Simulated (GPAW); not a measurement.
## A GW chain in GPAW: ZnCl2

Wanted: ground state, empty states, screening and self-energy for ZnCl2.

Program: GPAW 26.7.0. Level of theory: LDA and many-body steps on it, plane waves. Results are calculated unless marked as measured.

Most raw output is cut from this account.

The database entry behind the starting cell has ideal inner coordinates that were not refined, so it need not match the best structure at ambient conditions.

## (1) The structure

The cell holds 3 atoms: 1 Zn and 2 Cl. Its edges and angles: a = 3.700 Å, b = 3.700 Å, c = 13.700 Å, α = 90.0°, β = 90.0°, γ = 90.0°. It derives from ZnCl2. Vacuum lies along c.

## (2) Ground state

This step: GPAW 26.7.0; DFT, LDA, plane waves, PAW.

The ground-state density comes first.

File run.py:

```python
import json
import numpy as np
from gpaw.mpi import world
from ase import Atoms
from gpaw import GPAW, PW, FermiDirac

atoms = Atoms(['Zn', 'Cl', 'Cl'],
    cell=[[3.7000000000, 0.0000000000, 0.0000000000],
      [0.0000000000, 3.7000000000, 0.0000000000],
      [0.0000000000, 0.0000000000, 13.7000000000]],
    scaled_positions=[[0.5000000000, 0.5000000000, 0.5000000000],
      [0.0000000000, 0.5000000000, 0.5973540146],
      [0.5000000000, 0.0000000000, 0.4026459854]],
    pbc=(True, True, False))
calc = GPAW(mode=PW(600),
    xc='LDA',
    kpts={'size': (10, 10, 1), 'gamma': True},
    occupations=FermiDirac(0.001),
    nbands=-7,
    convergence={'density': 1e-6, 'bands': -3},
    maxiter=100,
    txt='gs.txt')
atoms.calc = calc
res = {'energy': atoms.get_potential_energy(), 'forces': atoms.get_forces(), 'stress': atoms.get_stress()}
kpts = calc.get_ibz_k_points()
res['kpts'] = kpts
res['eigenvalues'] = [calc.get_eigenvalues(kpt=k) for k in range(len(kpts))]
res['n_electrons'] = calc.get_number_of_electrons()
calc.write('gs.gpw')

if world.rank == 0:
    with open('result.json', 'w') as f:
        json.dump(res, f, default=lambda x: x.tolist())
```

Command:

```sh
mpirun -n 4 gpaw python run.py
```

Wall time 19 s (4 MPI ranks of Arm Neoverse V1, shared host); peak memory 0.83 GiB; 74 s of CPU time.

Numbers from this step:

| Property | Result |
| --- | --- |
| total energy | -9.683 eV |
| gap | 4.119 eV |
| k of the valence top | 0.1, 0, 0 |
| k of the conduction bottom | 0, 0, 0 |
| least direct gap | 4.120 eV |

The gap is indirect, with the least direct gap 0.001 eV higher.

## (3) Bands along the symmetry lines

The cheap functional maps the bands first; the places of the edges decide which points the dearer methods must see.

File run.py:

```python
import json
import numpy as np
from gpaw.mpi import world
from gpaw import GPAW

path = [[0.000000, 0.000000, 0.000000],
    [0.062500, 0.000000, 0.000000],
    [0.125000, 0.000000, 0.000000],
    [0.187500, 0.000000, 0.000000],
    [0.250000, 0.000000, 0.000000],
    [0.312500, 0.000000, 0.000000],
    [0.375000, 0.000000, 0.000000],
    [0.437500, 0.000000, 0.000000],
    [0.500000, 0.000000, 0.000000],
    [0.500000, 0.062500, 0.000000],
    [0.500000, 0.125000, 0.000000],
    [0.500000, 0.187500, 0.000000],
    [0.500000, 0.250000, 0.000000],
    [0.500000, 0.312500, 0.000000],
    [0.500000, 0.375000, 0.000000],
    [0.500000, 0.437500, 0.000000],
    [0.500000, 0.500000, 0.000000],
    [0.437500, 0.500000, 0.000000],
    [0.375000, 0.500000, 0.000000],
    [0.312500, 0.500000, 0.000000],
    [0.250000, 0.500000, 0.000000],
    [0.187500, 0.500000, 0.000000],
    [0.125000, 0.500000, 0.000000],
    [0.062500, 0.500000, 0.000000],
    [0.000000, 0.500000, 0.000000],
    [0.000000, 0.437500, 0.000000],
    [0.000000, 0.375000, 0.000000],
    [0.000000, 0.312500, 0.000000],
    [0.000000, 0.250000, 0.000000],
    [0.000000, 0.187500, 0.000000],
    [0.000000, 0.125000, 0.000000],
    [0.000000, 0.062500, 0.000000],
    [0.000000, 0.000000, 0.000000]]
calc = GPAW('gs.gpw').fixed_density(kpts=path,
    symmetry='off',
    nbands=23,
    convergence={'bands': 19},
    txt='bands.txt')
res = {}
kpts = calc.get_ibz_k_points()
res['kpts'] = kpts
res['eigenvalues'] = [calc.get_eigenvalues(kpt=k) for k in range(len(kpts))]
res['n_electrons'] = calc.get_number_of_electrons()

if world.rank == 0:
    with open('result.json', 'w') as f:
        json.dump(res, f, default=lambda x: x.tolist())
```

Command:

```sh
mpirun -n 4 gpaw python run.py
```

Wall time 37 s (4 MPI ranks); peak memory 0.97 GiB.

This step gave:

```yaml
gap: 4.119 eV
k_of_the_valence_top: 0, 0.125, 0
k_of_the_conduction_bottom: 0, 0, 0
least_direct_gap: 4.120 eV
```

The gap is 4.119 eV, as in the run before at this level.

Electronic bands along the path, in eV, zero at the top of the highest filled band:

| point | band 10 | band 11 | band 12 | band 13 | band 14 | band 15 | band 16 | band 17 |
| --- | --- | --- | --- | --- | --- | --- | --- | --- |
| Γ | -1.30 | -0.49 | 0.00 | 0.00 | 4.12 | 5.77 | 7.55 | 7.90 |
| halfway | -1.08 | -0.75 | -0.42 | 0.00 | 4.90 | 7.09 | 7.78 | 8.26 |
| X | -0.87 | -0.84 | -0.76 | -0.03 | 5.17 | 8.02 | 8.69 | 9.25 |
| halfway | -1.91 | -1.06 | -0.91 | -0.59 | 6.16 | 7.41 | 7.56 | 9.27 |
| S | -1.49 | -1.49 | -1.39 | -0.98 | 6.31 | 6.71 | 6.71 | 9.66 |
| halfway | -1.91 | -1.06 | -0.91 | -0.59 | 6.16 | 7.41 | 7.56 | 9.27 |
| Y | -0.87 | -0.84 | -0.76 | -0.03 | 5.17 | 8.02 | 8.69 | 9.25 |
| halfway | -1.08 | -0.75 | -0.42 | 0.00 | 4.90 | 7.09 | 7.78 | 8.26 |
| Γ | -1.30 | -0.49 | 0.00 | 0.00 | 4.12 | 5.77 | 7.55 | 7.90 |

## (4) Empty states on the mesh, 10×10×1 mesh, 314 bands

The sums over transitions need many empty states on a uniform mesh; this step solves for them.

File run.py:

```python
import json
import numpy as np
from gpaw.mpi import world
from gpaw import GPAW

calc = GPAW('gs.gpw').fixed_density(kpts={'size': (10, 10, 1), 'gamma': True},
    nbands=366,
    convergence={'bands': 314},
    update_fermi_level=True,
    txt='nscf.txt')
calc.write('full.gpw', mode='all')
res = {}
kpts = calc.get_ibz_k_points()
res['kpts'] = kpts
res['eigenvalues'] = [calc.get_eigenvalues(kpt=k) for k in range(len(kpts))]
res['n_electrons'] = calc.get_number_of_electrons()

if world.rank == 0:
    with open('result.json', 'w') as f:
        json.dump(res, f, default=lambda x: x.tolist())
```

Command:

```sh
mpirun -n 4 gpaw python run.py
```

Wall time 12 min (4 MPI ranks); peak memory 2 GiB; 46 min of CPU time.

This step gave:

```
gap                                                           : 4.119 eV
k of the valence top                                          : 0.1, 0, 0
k of the conduction bottom                                    : 0, 0, 0
least direct gap                                              : 4.120 eV
k points computed                                             : 21
lowest point of the top converged band, above the valence top : 81.0124 eV
```

On this mesh the gap is 4.119 eV.

## (5) Screening and self-energy, 10×10×1 mesh, 141 bands, screening to 48 eV

G0W0 replaces the xc potential by the self-energy, built once from these orbitals. Only a window of levels is corrected, while the sums run over the empty bands that the input names.

This step: G0W0 on LDA, plane waves, PAW.

File run.py:

```python
import json
import numpy as np
from gpaw.mpi import world
from gpaw.response.g0w0 import G0W0

gw = G0W0('full.gpw',
    filename='gw',
    kpts=[0, 1],
    bands=(11, 15),
    ecut=48,
    nbands=141,
    truncation='2D',
    integrate_gamma='sphere',
    q0_correction=True,
    frequencies={'type': 'nonlinear', 'domega0': 0.15, 'omega2': 15.0},
    eta=0.1,
    nblocksmax=True)
gw.calculate()
res = {mode: {k: v for k, v in r.items() if k != 'sigma_eskwn'}
       for mode, r in gw.all_results.items()}

if world.rank == 0:
    with open('result.json', 'w') as f:
        json.dump(res, f, default=lambda x: x.tolist())
```

Command:

```sh
mpirun -n 4 gpaw python run.py
```

Wall time 9.1 min (4 MPI ranks); peak memory 3 GiB.

This step gave:

```yaml
g0w0_gap_on_the_points_computed: 7.723 eV
least_direct_g0w0_gap_on_the_computed_points: 7.727 eV
z_at_the_valence_top: 0.7986
z_at_the_conduction_bottom: 0.8499
starting_gap_on_the_mesh: 4.119 eV
k_of_the_valence_top: 0.1, 0, 0
k_of_the_conduction_bottom: 0, 0, 0
```

The gap on the mesh goes from 4.12 eV to 7.72 eV, a correction of +3.60 eV.

Limits: finite bands, cutoff and mesh; d shell near the gap, gap tends to lie low. v1 is the top filled band, c1 the lowest empty one. The levels before and after the correction (eV, zero at the valence-band top of each column):

|  | conduction bottom | valence top |
| --- | --- | --- |
| Kohn-Sham | 4.12 | 0.00 |
| G0W0 | 7.72 | 0.00 |

|  | level | energy (eV) |
| --- | --- | --- |
| Kohn-Sham | Γ v2-v1 | -0.001 |
| Kohn-Sham | Γ c1 | 4.119 |
| Kohn-Sham | Γ c2 | 5.770 |
| Kohn-Sham | (0.1 0 0) v2 | -0.147 |
| Kohn-Sham | (0.1 0 0) v1 | 0.000 |
| Kohn-Sham | (0.1 0 0) c1 | 4.330 |
| Kohn-Sham | (0.1 0 0) c2 | 6.028 |
| G0W0 | Γ v2-v1 | -0.004 |
| G0W0 | Γ c1 | 7.723 |
| G0W0 | Γ c2 | 9.163 |
| G0W0 | (0.1 0 0) v2 | -0.178 |
| G0W0 | (0.1 0 0) v1 | 0.000 |
| G0W0 | (0.1 0 0) c1 | 7.977 |
| G0W0 | (0.1 0 0) c2 | 9.429 |

## (6) Where the time went

Times are wall times on 4 MPI ranks of Arm Neoverse V1, shared host, good to a factor of about two.

| step | time | share | memory (GiB) |
| --- | --- | --- | --- |
| ground state | 19 s | 1 % | 0.83 |
| bands along the symmetry lines | 37 s | 3 % | 0.97 |
| empty states on the mesh | 12 min | 53 % | 2.0 |
| screening and self-energy | 9.1 min | 42 % | 3.0 |

## (7) Results

```json
{
  "LDA gap": "4.12 eV, indirect (only 1 meV under the direct gap)",
  "G0W0 gap on the mesh": "7.72 eV",
  "GW settings": "10×10×1 mesh, 141 bands, screening to 48 eV, full frequency, Hilbert transform",
  "known limits": "not at the basis limit; d shell near the gap, gap tends to lie low"
}
```

What this shows: G0W0 moves the gap on the mesh from 4.12 eV to 7.72 eV (+3.60 eV), with Z of 0.80 and 0.85 at the edges. Only 2 of the mesh's irreducible points were corrected, so a valley elsewhere could overtake. Bands and cutoff are finite, so the gap is not at the basis limit. The miss can reach some tenths of an eV and take either sign; the mesh is an error of its own. These stock PAW sets were not made for GW. In the G0W0 run levels were corrected at 2 k points alone, so a gap called «on the mesh» is the least over those, and an edge elsewhere would be missed. A d shell, filled or nearly so, lies near the gap. One-shot GW converges very slowly in bands there, not always from below, and on a semilocal start the gap tends to come out low; starts rich in exact exchange can overshoot instead.

[Paths, hosts, dates, memory and timing lines, banners, echoed tables and standing remarks are left out of the program output.]

[Logs are printed without paths, hosts, clocks, repeated set-up lines and the standing remarks that a program may print on its own settings, such as how far it seeks lower states.]

[Runs of the session that timed out or met a known fault of the program may be left out.]

[Hosts, paths, dates, database ids (printed as entryN), source tags and the programs' standing remarks are cut or masked in the printed files.]
